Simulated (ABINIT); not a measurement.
# A GW chain in ABINIT: CaS (Oldhamite), part 2 of 3

Wanted: ground state, empty states, screening and self-energy for CaS (Oldhamite).

ABINIT 10.8.3; LDA and many-body steps on it, plane waves. Known limits of the many-body steps: not at the basis limit; coarse k mesh.

So far. Step 2 (Ground state): The gap is indirect, with the least direct gap 0.82 eV higher.

The database entry behind the starting cell differs from later determinations by our own check (0.1 to 0.3 % short, probably kX units), so it need not match the best structure at ambient conditions.

## Step 3: Bands along the symmetry lines

Level of this step: DFT, LDA, plane waves, norm-conserving pseudopotentials (ABINIT).

The cheap functional maps the bands first; the places of the edges decide which points the dearer methods must see.

run.abi reads:

```
acell 3*1.0 Angstrom
rprim 
  -0.000000000000 2.843000000000 2.843000000000
  2.843000000000 -0.000000000000 2.843000000000
  2.843000000000 2.843000000000 -0.000000000000
ntypat 2
znucl 20 16
natom 2
typat 1 2
xred 
  0.000000000000 0.000000000000 0.000000000000
  0.500000000000 0.500000000000 0.500000000000
pp_dirpath "pseudos"
pseudos "Ca.upf, S.upf"
ecut 30
iscf -2
irdden 1
kptopt 0
nkpt 50
kpt 
  0.00000000 0.00000000 0.00000000
  0.06250000 0.00000000 0.06250000
  0.12500000 0.00000000 0.12500000
  0.18750000 0.00000000 0.18750000
  0.25000000 0.00000000 0.25000000
  0.31250000 0.00000000 0.31250000
  0.37500000 0.00000000 0.37500000
  0.43750000 0.00000000 0.43750000
  0.50000000 0.00000000 0.50000000
  0.51562500 0.03125000 0.51562500
  0.53125000 0.06250000 0.53125000
  0.54687500 0.09375000 0.54687500
  0.56250000 0.12500000 0.56250000
  0.57812500 0.15625000 0.57812500
  0.59375000 0.18750000 0.59375000
  0.60937500 0.21875000 0.60937500
  0.62500000 0.25000000 0.62500000
  0.37500000 0.37500000 0.75000000
  0.32812500 0.32812500 0.65625000
  0.28125000 0.28125000 0.56250000
  0.23437500 0.23437500 0.46875000
  0.18750000 0.18750000 0.37500000
  0.14062500 0.14062500 0.28125000
  0.09375000 0.09375000 0.18750000
  0.04687500 0.04687500 0.09375000
  0.00000000 0.00000000 0.00000000
  0.06250000 0.06250000 0.06250000
  0.12500000 0.12500000 0.12500000
  0.18750000 0.18750000 0.18750000
  0.25000000 0.25000000 0.25000000
  0.31250000 0.31250000 0.31250000
  0.37500000 0.37500000 0.37500000
  0.43750000 0.43750000 0.43750000
  0.50000000 0.50000000 0.50000000
  0.50000000 0.46875000 0.53125000
  0.50000000 0.43750000 0.56250000
  0.50000000 0.40625000 0.59375000
  0.50000000 0.37500000 0.62500000
  0.50000000 0.34375000 0.65625000
  0.50000000 0.31250000 0.68750000
  0.50000000 0.28125000 0.71875000
  0.50000000 0.25000000 0.75000000
  0.50000000 0.21875000 0.71875000
  0.50000000 0.18750000 0.68750000
  0.50000000 0.15625000 0.65625000
  0.50000000 0.12500000 0.62500000
  0.50000000 0.09375000 0.59375000
  0.50000000 0.06250000 0.56250000
  0.50000000 0.03125000 0.53125000
  0.50000000 0.00000000 0.50000000
istwfk *1
nband 15
nbdbuf 2
tolwfr 1e-08
nstep 40
prtwf 0
prtvol 0
indata_prefix "in"
outdata_prefix "out"
tmpdata_prefix "tmp"
```

The run is started by

```console
> OMP_NUM_THREADS=1 mpirun -n 4 abinit run.abi > log
```

Numbers of over 12 decimals in the logs are rounded to 6 here.

Output:

```text
.Version 10.8.3 of ABINIT. v10.8.2 released Aug 2026.

 Symmetries : space group Fm -3 m (#225); Bravais cF (face-center cubic)
[... echo of the input left out ...]
== DATASET  1 ==================================================================
-   mpi_nproc: 4, omp_nthreads: 1 (-1 if OMP is not activated)

--- !DatasetInfo
iteration_state: {dtset: 1, }
dimensions: {natom: 2, nkpt: 50, mband: 15, nsppol: 1, nspinor: 1, nspden: 1, mpw: 2468, }
cutoff_energies: {ecut:  30.0, pawecutdg:  -1.0, }
electrons: {nelect:   1.60000000E+01, charge:   0.00000000E+00, occopt:   1.00000000E+00, tsmear:   1.00000000E-02, }

 Real(R)+Recip(G) space primitive vectors, cartesian coordinates (Bohr,Bohr^-1):
 R(1)=  0.0000000  5.3724914  5.3724914  G(1)= -0.0930667  0.0930667  0.0930667
 R(2)=  5.3724914  0.0000000  5.3724914  G(2)=  0.0930667 -0.0930667  0.0930667
 R(3)=  5.3724914  5.3724914  0.0000000  G(3)=  0.0930667  0.0930667 -0.0930667
 Unit cell volume ucvol=  3.1013957E+02 bohr^3
 Angles (23,13,12)=  6.00000000E+01  6.00000000E+01  6.00000000E+01 degrees

 getcut: wavevector=  0.0000  0.0000  0.0000  ngfft=  40  40  40
         ecut(hartree)=     30.000   => boxcut(ratio)=   2.13522

--- Pseudopotential description ------------------------------------------------
- Ca Generated using ONCVPSP code by D. R. Hamann
- 20.00000  10.00000  180309                  znucl, zion, pspdat
12 -1012 2 -1 1724                            pspcod,pspxc,lmax,lloc,mmax
     nproj     2     2     2
  pspatm : epsatm=   12.51424511
         --- l  ekb(1:nproj) -->
             0   10.026170    0.975458
             1    2.942990    0.445396
             2   -3.490458   -1.115963
 pspatm: atomic psp has been read  and splines computed

- S Generated using ONCVPSP code by D. R. Hamann
- 16.00000   6.00000  180309                  znucl, zion, pspdat
12 -1012 2 -1 1132                            pspcod,pspxc,lmax,lloc,mmax
     nproj     2     2     2
  pspatm : epsatm=    8.64647033
         --- l  ekb(1:nproj) -->
[...]
pspatm: atomic psp has been read  and splines computed

--------------------------------------------------------------------------------

================================================================================
 prteigrs : about to open file out_EIG
 Non-SCF case, kpt    1 (  0.00000  0.00000  0.00000), residuals and eigenvalues=
  4.85E-09  3.24E-09  4.16E-09  8.14E-09  4.16E-09  2.50E-09  4.09E-09  4.04E-09
  5.18E-09  4.55E-09  8.31E-09  6.64E-09  3.25E-09  2.50E-09  1.81E-07
 -1.2798E+00 -5.8954E-01 -5.8954E-01 -5.8954E-01 -2.6881E-01  1.4713E-01
  1.4713E-01  1.4713E-01  2.9054E-01  2.9281E-01  2.9281E-01  2.9281E-01
[...]
Non-SCF case, kpt    2 (  0.06250  0.00000  0.06250), residuals and eigenvalues=
  6.75E-09  2.76E-09  3.79E-09  7.20E-09  7.26E-09  4.92E-09  1.58E-09  5.60E-09
[...]
8.51E-09  5.69E-09  4.54E-09  9.55E-09  5.69E-09  5.10E-09  3.25E-09  2.84E-09
  5.56E-09  6.13E-09  5.64E-09  4.69E-09  6.72E-09  7.33E-09  5.08E-05
[...]
Non-SCF case, kpt   49 (  0.50000  0.03125  0.53125), residuals and eigenvalues=
[...]
Non-SCF case, kpt   50 (  0.50000  0.00000  0.50000), residuals and eigenvalues=
[...]
-1.2792E+00 -5.9439E-01 -5.9146E-01 -5.9146E-01 -2.4523E-01  6.1563E-02
  1.1685E-01  1.1685E-01  2.2581E-01  3.4794E-01  3.5946E-01  3.9082E-01
[...]
--- !ResultsGS
iteration_state: {dtset: 1, }
comment   : Summary of ground state results
lattice_vectors:
- [ -0.0000000,   5.3724914,   5.3724914, ]
- [  5.3724914,  -0.0000000,   5.3724914, ]
- [  5.3724914,   5.3724914,  -0.0000000, ]
lattice_lengths: [   7.59785,    7.59785,    7.59785, ]
lattice_angles: [ 60.000,  60.000,  60.000, ] # degrees, (23, 13, 12)
lattice_volume:   3.1013957E+02
convergence: {deltae:  0.000E+00, res2:  0.000E+00, residm:  9.969E-09, diffor:  0.000E+00, }
etotal    :  -4.98985198E+01
entropy   :   0.00000000E+00
fermie    :   1.47128913E-01
cartesian_stress_tensor: null
pressure_GPa: null
xred      :
- [  0.0000E+00,   0.0000E+00,   0.0000E+00, Ca]
- [  5.0000E-01,   5.0000E-01,   5.0000E-01,  S]
cartesian_forces: null
force_length_stats: {min: null, max: null, mean: null, }

 Integrated electronic density in atomic spheres:
 ------------------------------------------------
 Atom  Sphere_radius  Integrated_density
[...]
================================================================================

 ----iterations are completed or convergence reached----

 Mean square residual over all n,k,spin=   57.253E-10; max=  99.692E-10
 reduced coordinates (array xred) for    2 atoms
       0.000000000000      0.000000000000      0.000000000000
       0.500000000000      0.500000000000      0.500000000000

 cartesian coordinates (angstrom) at end:
    1      0.000000     0.000000     0.000000
    2      2.843000     2.843000     2.843000
 length scales=  1.889726125908  1.889726125908  1.889726125908 bohr
              =  1.000000000000  1.000000000000  1.000000000000 angstroms
 prteigrs : about to open file out_EIG
 Eigenvalues (hartree) for nkpt=  50  k points:
 kpt#   1, nband= 15, wtk=  1.00000, kpt=  0.0000  0.0000  0.0000 (reduced coord)
[...]
kpt#   2, nband= 15, wtk=  1.00000, kpt=  0.0625  0.0000  0.0625 (reduced coord)
[...]
kpt#   3, nband= 15, wtk=  1.00000, kpt=  0.1250  0.0000  0.1250 (reduced coord)
[...]
kpt#  49, nband= 15, wtk=  1.00000, kpt=  0.5000  0.0313  0.5313 (reduced coord)
  -1.27921   -0.59436   -0.59149   -0.59148   -0.24506    0.06184    0.11558    0.11562
   0.22801    0.34907    0.36152    0.38983    0.39083    0.39104    0.51933
 kpt#  50, nband= 15, wtk=  1.00000, kpt=  0.5000  0.0000  0.5000 (reduced coord)
  -1.27921   -0.59439   -0.59146   -0.59146   -0.24523    0.06156    0.11685    0.11685
   0.22581    0.34794    0.35946    0.39082    0.39082    0.39130    0.52050

== END DATASET(S) ==============================================================
================================================================================

 -outvars: echo values of variables after computation  --------
            nband          15
             nkpt          50
          spgroup         225
 [... the other variables as echoed above ...]

 Calculation completed.
```

Run time: 13 s. Hardware: 4 MPI ranks of Arm Neoverse V1, shared host; peak memory 0.27 GiB.

This step gave:

| Item | Value |
| --- | --- |
| gap | 2.141 eV |
| k of the valence top | 0, 0, 0 |
| k of the conduction bottom | 0.5, 0, 0.5 |
| least direct gap | 2.965 eV |

The gap is 2.141 eV, as in the run before at this level.

Electronic bands along the path, in eV, zero at the top of the highest filled band; v1 is the highest filled band, c1 the lowest empty one:

```csv
point,v4,v3,v2,v1,c1,c2,c3,c4
Γ,-11.32,0.00,0.00,0.00,3.90,3.96,3.96,3.96
halfway,-10.89,-2.03,-0.55,-0.55,2.90,4.98,5.01,5.73
X,-10.68,-2.33,-0.82,-0.82,2.14,5.46,5.78,6.63
halfway,-10.64,-2.27,-1.22,-0.90,2.56,5.74,6.16,6.51
U,-10.57,-2.09,-1.93,-1.05,3.48,6.14,6.26,6.27
jump to K,-10.57,-2.09,-1.93,-1.05,3.48,6.14,6.26,6.27
halfway,-10.80,-2.17,-0.93,-0.92,4.45,4.76,5.07,5.65
Γ,-11.32,0.00,0.00,0.00,3.90,3.96,3.96,3.96
halfway,-10.92,-1.89,-0.70,-0.70,4.08,4.78,4.78,6.05
L,-10.48,-3.19,-1.20,-1.20,5.02,5.90,6.03,6.03
halfway,-10.52,-2.71,-1.54,-1.20,4.80,5.12,6.27,6.61
W,-10.55,-1.83,-1.83,-1.60,4.65,4.65,5.82,6.29
halfway,-10.62,-2.21,-1.24,-1.24,2.97,5.66,6.15,6.44
X,-10.68,-2.33,-0.82,-0.82,2.14,5.46,5.78,6.63
```

The electronic bands as a text plot (rows in eV, shown from -8.0 to 4.6 only):

```
    4.3 |++++              +    ++++++++++++++++           +
    3.8 |++++                      +++++++++                +
    3.3 |    +           ++
    2.8 |     ++++     ++                                    ++
    2.2 |         +++++                                        ++
    1.7 |
    1.2 |
    0.7 |
    0.1 |**                          ****
   -0.4 | ******                 *****  ****
   -0.9 |  **   *********************    ** *****             ***
   -1.4 |    *         **   **** **        *     *************
   -2.0 |     **         ***    *           *           ******
   -2.5 |       *********  *****             **       ***     ***
   -3.0 |                                      *******
   -3.5 |
   -4.1 |
   -4.6 |
   -5.1 |
   -5.6 |
   -6.2 |
   -6.7 |
   -7.2 |
   -7.7 |
         Γ           X  U|K            Γ         L        W     X
```

## Step 4: Empty states on the mesh, 4×4×4 mesh, 54 bands

The sums over transitions need many empty states on a uniform mesh; this step solves for them.

run.abi reads:

```
acell 3*1.0 Angstrom
rprim 
  -0.000000000000 2.843000000000 2.843000000000
  2.843000000000 -0.000000000000 2.843000000000
  2.843000000000 2.843000000000 -0.000000000000
ntypat 2
znucl 20 16
natom 2
typat 1 2
xred 
  0.000000000000 0.000000000000 0.000000000000
  0.500000000000 0.500000000000 0.500000000000
pp_dirpath "pseudos"
pseudos "Ca.upf, S.upf"
ecut 30
ngkpt 4 4 4
nshiftk 1
shiftk 0 0 0
kptopt 1
chksymbreak 0
iscf -2
irdden 1
istwfk *1
nband 54
nbdbuf 4
tolwfr 1e-09
nstep 60
prtvol 0
indata_prefix "in"
outdata_prefix "out"
tmpdata_prefix "tmp"
```

Output:

```text
.Version 10.8.3 of ABINIT. v10.8.2 released Aug 2026.

 Symmetries : space group Fm -3 m (#225); Bravais cF (face-center cubic)
[... echo of the input left out ...]
== DATASET  1 ==================================================================
-   mpi_nproc: 4, omp_nthreads: 1 (-1 if OMP is not activated)

--- !DatasetInfo
iteration_state: {dtset: 1, }
dimensions: {natom: 2, nkpt: 8, mband: 54, nsppol: 1, nspinor: 1, nspden: 1, mpw: 2468, }
cutoff_energies: {ecut:  30.0, pawecutdg:  -1.0, }
electrons: {nelect:   1.60000000E+01, charge:   0.00000000E+00, occopt:   1.00000000E+00, tsmear:   1.00000000E-02, }

 Real(R)+Recip(G) space primitive vectors, cartesian coordinates (Bohr,Bohr^-1):
 R(1)=  0.0000000  5.3724914  5.3724914  G(1)= -0.0930667  0.0930667  0.0930667
 R(2)=  5.3724914  0.0000000  5.3724914  G(2)=  0.0930667 -0.0930667  0.0930667
 R(3)=  5.3724914  5.3724914  0.0000000  G(3)=  0.0930667  0.0930667 -0.0930667
 Unit cell volume ucvol=  3.1013957E+02 bohr^3
 Angles (23,13,12)=  6.00000000E+01  6.00000000E+01  6.00000000E+01 degrees

 getcut: wavevector=  0.0000  0.0000  0.0000  ngfft=  40  40  40
         ecut(hartree)=     30.000   => boxcut(ratio)=   2.13522

--- Pseudopotential description ------------------------------------------------
- Ca Generated using ONCVPSP code by D. R. Hamann
- 20.00000  10.00000  180309                  znucl, zion, pspdat
12 -1012 2 -1 1724                            pspcod,pspxc,lmax,lloc,mmax
     nproj     2     2     2
  pspatm : epsatm=   12.51424511
         --- l  ekb(1:nproj) -->
             0   10.026170    0.975458
             1    2.942990    0.445396
             2   -3.490458   -1.115963
 pspatm: atomic psp has been read  and splines computed

- S Generated using ONCVPSP code by D. R. Hamann
- 16.00000   6.00000  180309                  znucl, zion, pspdat
12 -1012 2 -1 1132                            pspcod,pspxc,lmax,lloc,mmax
     nproj     2     2     2
  pspatm : epsatm=    8.64647033
         --- l  ekb(1:nproj) -->
[...]
pspatm: atomic psp has been read  and splines computed

--------------------------------------------------------------------------------

================================================================================
 prteigrs : about to open file out_EIG
 Non-SCF case, kpt    1 (  0.00000  0.00000  0.00000), residuals and eigenvalues=
  3.53E-10  2.93E-10  6.79E-10  9.02E-10  3.73E-10  1.17E-10  1.33E-10  9.46E-10
  7.86E-10  3.37E-10  5.72E-10  9.89E-10  4.95E-10  7.13E-10  4.79E-10  8.31E-11
  3.52E-10  2.40E-10  1.57E-10  4.27E-10  2.68E-10  8.28E-10  8.49E-10  2.43E-10
[...]
5.39E-10  5.10E-10  3.53E-07  7.52E-10  7.19E-09  1.94E-05
 -1.2798E+00 -5.8954E-01 -5.8954E-01 -5.8954E-01 -2.6881E-01  1.4713E-01
  1.4713E-01  1.4713E-01  2.9054E-01  2.9281E-01  2.9281E-01  2.9281E-01
[...]
1.7504E+00  1.7504E+00  1.7504E+00  1.7901E+00  1.7901E+00  1.7919E+00
 prteigrs : prtvol=0 or 1, do not print more k-points.

--- !ResultsGS
iteration_state: {dtset: 1, }
comment   : Summary of ground state results
lattice_vectors:
- [ -0.0000000,   5.3724914,   5.3724914, ]
- [  5.3724914,  -0.0000000,   5.3724914, ]
- [  5.3724914,   5.3724914,  -0.0000000, ]
lattice_lengths: [   7.59785,    7.59785,    7.59785, ]
lattice_angles: [ 60.000,  60.000,  60.000, ] # degrees, (23, 13, 12)
lattice_volume:   3.1013957E+02
convergence: {deltae:  0.000E+00, res2:  0.000E+00, residm:  9.973E-10, diffor:  0.000E+00, }
etotal    :  -4.98985198E+01
entropy   :   0.00000000E+00
fermie    :   1.47128913E-01
cartesian_stress_tensor: null
pressure_GPa: null
xred      :
- [  0.0000E+00,   0.0000E+00,   0.0000E+00, Ca]
- [  5.0000E-01,   5.0000E-01,   5.0000E-01,  S]
cartesian_forces: null
force_length_stats: {min: null, max: null, mean: null, }

 Integrated electronic density in atomic spheres:
 ------------------------------------------------
 Atom  Sphere_radius  Integrated_density
[...]
================================================================================

 ----iterations are completed or convergence reached----

 Mean square residual over all n,k,spin=   47.033E-11; max=  99.727E-11
 reduced coordinates (array xred) for    2 atoms
       0.000000000000      0.000000000000      0.000000000000
       0.500000000000      0.500000000000      0.500000000000

 cartesian coordinates (angstrom) at end:
    1      0.000000     0.000000     0.000000
    2      2.843000     2.843000     2.843000
 length scales=  1.889726125908  1.889726125908  1.889726125908 bohr
              =  1.000000000000  1.000000000000  1.000000000000 angstroms
 prteigrs : about to open file out_EIG
 Eigenvalues (hartree) for nkpt=   8  k points:
 kpt#   1, nband= 54, wtk=  0.01563, kpt=  0.0000  0.0000  0.0000 (reduced coord)
[...]
1.19877    1.19877    1.19877    1.52722    1.61540    1.61540    1.61540    1.63055
   1.63055    1.64242    1.64242    1.64242    1.66891    1.66891    1.66891    1.71485
   1.75040    1.75040    1.75040    1.79010    1.79010    1.79187
 prteigrs : prtvol=0 or 1, do not print more k-points.

== END DATASET(S) ==============================================================
================================================================================

 -outvars: echo values of variables after computation  --------
            nband          54
             nkpt           8
          spgroup         225
 [... the other variables as echoed above ...]

 Calculation completed.
```

Elapsed: 8 s, on 4 MPI ranks; peak memory 0.26 GiB.

Numbers from this step:

```yaml
gap: 2.141 eV
k_of_the_valence_top: 0, 0, 0
k_of_the_conduction_bottom: 0.5, 0.5, 0
least_direct_gap: 2.965 eV
k_points_computed: 8
lowest_point_of_the_top_converged_band_above_the_valence_top: 43.63 eV
```

On this mesh the gap is 2.141 eV.

## Step 5: Screening, 4×4×4 mesh, 50 bands, screening to 106.1 eV

The RPA dielectric matrix is built and inverted for each q.

This step: RPA screening on LDA, plane waves, norm-conserving pseudopotentials.

run.abi: that of step 4 with these lines changed.

```diff
@@ -20,10 +20,11 @@
 chksymbreak 0
-iscf -2
-irdden 1
 istwfk *1
-nband 54
-nbdbuf 4
-tolwfr 1e-09
-nstep 60
-prtvol 0
+occopt 1
+irdwfk 1
+optdriver 3
+nband 50
+ecuteps 3.9
+inclvkb 2
+awtr 1
+symchi 1
 indata_prefix "in"
```

Output:

```text
.Version 10.8.3 of ABINIT. v10.8.2 released Aug 2026.

 Symmetries : space group Fm -3 m (#225); Bravais cF (face-center cubic)
[... echo of the input left out ...]
== DATASET  1 ==================================================================
-   mpi_nproc: 4, omp_nthreads: 1 (-1 if OMP is not activated)

--- !DatasetInfo
iteration_state: {dtset: 1, }
dimensions: {natom: 2, nkpt: 8, mband: 50, nsppol: 1, nspinor: 1, nspden: 1, mpw: 2468, }
cutoff_energies: {ecut:  30.0, pawecutdg:  -1.0, }
electrons: {nelect:   1.60000000E+01, charge:   0.00000000E+00, occopt:   1.00000000E+00, tsmear:   1.00000000E-02, }

 SCREENING: Calculation of the susceptibility and dielectric matrices

 Based on a program developped by R.W. Godby, V. Olevano, G. Onida, and L. Reining.
 Incorporated in ABINIT by V. Olevano, G.-M. Rignanese, and M. Torrent.
.Using double precision arithmetic ; gwpc =  8

[... cell and pseudopotentials left out ...]
--------------------------------------------------------------------------------

 ==== K-mesh for the wavefunctions ====
 Number of points in the irreducible wedge :     8
[... list of points left out ...]
 Together with 48 symmetry operations and time-reversal symmetry
 yields    64 points in the full Brillouin Zone.

 ==== Q-mesh for the screening function ====
 Number of points in the irreducible wedge :     8
[... list of points left out ...]
 Together with 48 symmetry operations and time-reversal symmetry
 yields    64 points in the full Brillouin Zone.

 setmesh: FFT mesh size selected  =    25x   25x   25
          total number of points  =        15625

 vcoul_init : cutoff-mode = AUXILIARY_FUNCTION
 q-points for optical limit:   1
     1)      0.000010    0.000020    0.000030

- screening: taking advantage of time-reversal symmetry
- Maximum band index for partially occupied states nbvw = 8
- Remaining bands to be divided among processors   nbcw = 42
- Number of bands treated by each node ~10

 Number of electrons calculated from density =   16.0000; Expected =   16.0000
 average of density, n =  0.051590
 r_s =    1.6664
 omega_plasma =   21.9097 [eV]

 calculating chi0 at frequencies [eV] :
  1    0.000000E+00    0.000000E+00
  2    0.000000E+00    2.190973E+01

--------------------------------------------------------------------------------
  q-point number  1        q = ( 0.000000, 0.000000, 0.000000) [r.l.u.]
--------------------------------------------------------------------------------
[... chi0 elements left out ...]
 For q-point:  0.000010 0.000020 0.000030
  dielectric constant =   5.4367
  dielectric constant without local fields =   6.3400

  Average fulfillment of the sum rule on Im[epsilon] for q-point    1 :     57.97  [%]
[... wings left out ...]
  q-point number  2        q = ( 0.250000, 0.000000, 0.000000) [r.l.u.]
--------------------------------------------------------------------------------
[... chi0 elements left out ...]
  Average fulfillment of the sum rule on Im[epsilon] for q-point    2 :     71.66  [%]

 [... 6 further q-points ...]
```

Run time: 6.1 s. Hardware: 4 MPI ranks; peak memory 0.46 GiB; 24 s of CPU time.

Numbers from this step:

| Quantity | Value |
| --- | --- |
| ε∞ with local fields, on this mesh, along the program's q direction | 5.437 |
| the same without local fields | 6.34 |
| plasma frequency | 21.91 eV |
| plane waves in the screening matrix | 113 |

Local fields lower ε∞ by 14 %. On a Γ-centred mesh this coarse the value itself is usually too large, while a short band sum pulls it down.

(Part 2 of 3 ends here.)

[Paths, hosts, dates, memory and timing lines, banners, echoed tables and standing remarks are left out of the program output.]

[Logs are printed without paths, hosts, clocks, repeated set-up lines and the standing remarks that a program may print on its own settings, such as how far it seeks lower states.]

[Runs of the session that timed out or met a known fault of the program may be left out.]

[Hosts, paths, dates, database ids (printed as entryN), source tags and the programs' standing remarks are cut or masked in the printed files.]

[G0W0 gaps are taken among the corrected bands and points alone; a level outside them can change the order at an edge.]

[Where the unnamed code stands beside ABINIT at settings called matched, ABINIT's density can come from a denser mesh and the files from another edition; pairs whose starting gaps differed by over 0.03 eV were left out, so agreement reads better than it is.]
